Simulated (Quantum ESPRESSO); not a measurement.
# CoGe: which magnetic order is lowest, part 2 of 2

Aim: find out which collinear order of CoGe costs least.

Quantum ESPRESSO 7.5; PBE; plane waves with GBRV 1.5 PBE potentials, no spin-orbit coupling.

So far: The starting structure; Start 1: ferro ++++; Run 2, typed as antiferro ++−−; Start 3: ferri +++−.

### 5. Start 4: no spin polarisation

File pw.in:

```
&CONTROL
  calculation = 'scf'
  prefix = 'pwscf'
  outdir = './tmp'
  pseudo_dir = './pseudo'
  disk_io = 'nowf'
/
&SYSTEM
  ibrav = 0
  celldm(1) = 8
  nat = 8
  ntyp = 2
  ecutwfc = 40
  ecutrho = 280
  nbnd = 77
  occupations = 'smearing'
  smearing = 'fd'
  degauss = 0.00367493
/
&ELECTRONS
  conv_thr = 1.6d-08
  electron_maxstep = 150
  mixing_beta = 0.3
/
ATOMIC_SPECIES
Co     58.9332 co_pbe_v1.2.uspp.F.UPF
Ge     72.6300 ge_pbe_v1.4.uspp.F.UPF
CELL_PARAMETERS alat
   1.0817441127580    0.0000000000000    0.0000000000000
   0.0000000000000    1.0817441127580    0.0000000000000
   0.0000000000000    0.0000000000000    1.0817441127580
ATOMIC_POSITIONS crystal
Co      0.1368306200    0.1368306200    0.1368306200
Co      0.3631693800    0.8631693800    0.6368306200
Co      0.6368306200    0.3631693800    0.8631693800
Co      0.8631693800    0.6368306200    0.3631693800
Ge      0.8398082100    0.8398082100    0.8398082100
Ge      0.6601917900    0.1601917900    0.3398082100
Ge      0.3398082100    0.6601917900    0.1601917900
Ge      0.1601917900    0.3398082100    0.6601917900
K_POINTS automatic
8 8 8 0 0 0
```

On the command line:

```sh
> OMP_NUM_THREADS=1 mpirun -n 4 pw.x -nk 4 -in pw.in > pw.out
```

The program printed:

```text
     [... lines left out ...]
Program PWSCF v.7.5 starts
     [... lines left out ...]
     number of atoms/cell      =            8
     [... lines left out ...]
     number of electrons       =       124.00
     number of Kohn-Sham states=           77
     kinetic-energy cutoff     =      40.0000  Ry
     charge density cutoff     =     280.0000  Ry
     scf convergence threshold =      1.6E-08
     [... lines left out ...]
     12 Sym. Ops. (no inversion) found ( 9 have fractional translation)
     [... lines left out ...]
     number of k points=    45  Fermi-Dirac smearing, width (Ry)=  0.0037
     [... lines left out ...]
     iteration # 11     ecut=    40.00 Ry     beta= 0.30
     [... lines left out ...]
     the Fermi energy is    17.6673 ev
!    total energy              =   -2048.65321549 Ry
     estimated scf accuracy    <          2.1E-09 Ry
     smearing contrib. (-TS)   =      -0.00144933 Ry
     [... lines left out ...]
     convergence has been achieved in  11 iterations
```

Run time: 28 s. Hardware: 4 MPI ranks of Intel Xeon 6975P-C (Granite Rapids), shared host; peak memory 0.55 GiB; 1.9 min of CPU time.

Numbers from this step:

| Property | Result |
| --- | --- |
| smearing term TS | 0.01972 eV |
| final state | non-magnetic (no spin polarisation) |

### 6. What a mistake does

As a test, an input with a fault in it is run.

Edit pw.in of step 5 so:

```diff
@@ -9,3 +9,2 @@
   ibrav = 0
-  celldm(1) = 8
   nat = 8
@@ -14,6 +13,9 @@
   ecutrho = 280
-  nbnd = 77
+  nbnd = 81
   occupations = 'smearing'
   smearing = 'fd'
-  degauss = 0.00367493
+  degauss = 0.5
+  nspin = 2
+  starting_magnetization(1) = 0.1176
+  starting_magnetization(2) = 0
 /
@@ -21,3 +23,3 @@
   conv_thr = 1.6d-08
-  electron_maxstep = 150
+  electron_maxstep = 75
   mixing_beta = 0.3
@@ -27,6 +29,6 @@
 Ge     72.6300 ge_pbe_v1.4.uspp.F.UPF
-CELL_PARAMETERS alat
-   1.0817441127580    0.0000000000000    0.0000000000000
-   0.0000000000000    1.0817441127580    0.0000000000000
-   0.0000000000000    0.0000000000000    1.0817441127580
+CELL_PARAMETERS angstrom
+   4.5794746600    0.0000000000    0.0000000000
+   0.0000000000    4.5794746600    0.0000000000
+   0.0000000000    0.0000000000    4.5794746600
 ATOMIC_POSITIONS crystal
```

The program printed:

```text
[banner, memory and clock lines left out]
Program PWSCF v.7.5 starts

     Message from routine setup:
     using ibrav=0 with symmetry is DISCOURAGED, use correct ibrav instead

     bravais-lattice index     =            0
     lattice parameter (alat)  =       8.6540  a.u.
     unit-cell volume          =     648.1023 (a.u.)^3
     number of atoms/cell      =            8
     number of atomic types    =            2
     number of electrons       =       124.00
     number of Kohn-Sham states=           81
     kinetic-energy cutoff     =      40.0000  Ry
     charge density cutoff     =     280.0000  Ry
     scf convergence threshold =      1.6E-08
     mixing beta               =       0.3000
     number of iterations used =            8  plain     mixing
     Exchange-correlation=  SLA  PW   PBX  PBC
                           (   1   4   3   4   0   0   0)

     [... lines left out ...]
     PseudoPot. # 1 for Co read from file:
     co_pbe_v1.2.uspp.F.UPF
     Pseudo is Ultrasoft + core correction, Zval = 17.0

     PseudoPot. # 2 for Ge read from file:
     ge_pbe_v1.4.uspp.F.UPF
     Pseudo is Ultrasoft + core correction, Zval = 14.0

     atomic species   valence    mass     pseudopotential
     Co               17.00    58.93320     Co( 1.00)
     Ge               14.00    72.63000     Ge( 1.00)

     Starting magnetic structure
     atomic species   magnetization
     Co              0.118
     Ge              0.000

     12 Sym. Ops. (no inversion) found ( 9 have fractional translation)

   Cartesian axes

     site n.     atom                  positions (alat units)
         1        Co     tau(   1) = (   0.1368306   0.1368306   0.1368306  )
         2        Co     tau(   2) = (   0.3631694   0.8631694   0.6368306  )
         3        Co     tau(   3) = (   0.6368306   0.3631694   0.8631694  )
         4        Co     tau(   4) = (   0.8631694   0.6368306   0.3631694  )
         5        Ge     tau(   5) = (   0.8398082   0.8398082   0.8398082  )
         6        Ge     tau(   6) = (   0.6601918   0.1601918   0.3398082  )
         7        Ge     tau(   7) = (   0.3398082   0.6601918   0.1601918  )
         8        Ge     tau(   8) = (   0.1601918   0.3398082   0.6601918  )

     number of k points=    45  Fermi-Dirac smearing, width (Ry)=  0.5000

     Dense  grid:    51435 G-vectors     FFT dimensions: (  48,  48,  48)

     Smooth grid:    22119 G-vectors     FFT dimensions: (  36,  36,  36)

     Check: negative core charge=   -0.000026
     Generating pointlists ...
     new r_m :   0.2122 (alat units)  1.8365 (a.u.) for type    1
     new r_m :   0.2122 (alat units)  1.8365 (a.u.) for type    2

     Initial potential from superposition of free atoms

     starting charge     119.9965, renormalised to     124.0000
     Starting wfcs are   88 randomized atomic wfcs

     Self-consistent Calculation

     iteration #  1     ecut=    40.00 Ry     beta= 0.30
     Davidson diagonalization with overlap
     ethr =  1.00E-02,  avg # of iterations =  4.2

     total energy              =   -2064.45364947 Ry
     estimated scf accuracy    <      15.04090723 Ry

     total magnetization       =     1.35 Bohr mag/cell
     absolute magnetization    =     1.49 Bohr mag/cell

     [... further iterations left out ...]

     iteration # 11     ecut=    40.00 Ry     beta= 0.30
     Davidson diagonalization with overlap
     ethr =  6.28E-11,  avg # of iterations =  5.3

     Magnetic moment per site  (integrated on atomic sphere of radius R)
     atom   1 (R=0.212)  charge= 15.1313  magn=  0.0000
     atom   2 (R=0.212)  charge= 15.1313  magn=  0.0000
     atom   3 (R=0.212)  charge= 15.1313  magn=  0.0000
     atom   4 (R=0.212)  charge= 15.1313  magn=  0.0000
     atom   5 (R=0.212)  charge= 11.7592  magn=  0.0000
     atom   6 (R=0.212)  charge= 11.7592  magn=  0.0000
     atom   7 (R=0.212)  charge= 11.7592  magn=  0.0000
     atom   8 (R=0.212)  charge= 11.7592  magn=  0.0000

     End of self-consistent calculation

     [... lines left out ...]
     the Fermi energy is    19.6527 ev

!    total energy              =   -2067.59333392 Ry
     estimated scf accuracy    <          9.5E-09 Ry
     smearing contrib. (-TS)   =     -28.71095183 Ry
     internal energy E=F+TS    =   -2038.88238210 Ry

     The total energy is F=E-TS. E is the sum of the following terms:
     one-electron contribution =   -1011.00504955 Ry
     hartree contribution      =     617.00653777 Ry
     xc contribution           =    -363.46253738 Ry
     ewald contribution        =   -1281.42133294 Ry

     total magnetization       =    -0.00 Bohr mag/cell
     absolute magnetization    =     0.00 Bohr mag/cell

     convergence has been achieved in  11 iterations
```

It took 61 s on 4 MPI ranks; peak memory 0.75 GiB.

Convergence was reached, yet the input spoils the result.

The fault in the input: a smearing width of 0.5 Ry, which is 6.8 eV.

### 7. The states side by side

An order is kept where moments of 0.15 μB or more survive with the typed signs; meshes match where a doubled cell samples the same k points as the first cell.

Orders:

```tsv
start	final state	typed order kept	energy over the lowest (meV a seeded atom)	largest site moment (μB)	net moment (μB a cell of the first run)	mesh matched	CPU time (s)
ferro ++++	non-magnetic	no	0.07129	0	0	yes	323.5
antiferro ++--	non-magnetic	no	0.0713	0	0	yes	1115
ferri +++-	non-magnetic	no	0.07131	0	0	yes	627.9
no spin polarisation	non-magnetic	-	0	0	0	yes	112.2
```

### 8. Results

- lowest state found: non-magnetic (from ferro ++++, antiferro ++--, ferri +++- and no spin polarisation)
- largest site moment: 0 μB

The lowest state carries no moment, and no start kept one. Only these 4 starts were compared; other wavevectors, canted and longer-period orders were not.

[Logs and program files are shortened in this print: banners, set-up blocks, solver, clock and traceback lines can be left out without a mark of their own.]

[Logs are printed without paths, hosts, clocks, repeated set-up lines and the standing remarks that a program may print on its own settings, such as how far it seeks lower states.]

[Hosts, paths, dates, database ids (printed as entryN), source tags and the programs' standing remarks are cut or masked in the printed files.]

[Where a cell is said to come from a database of computed structures, the database is the Materials Project.]
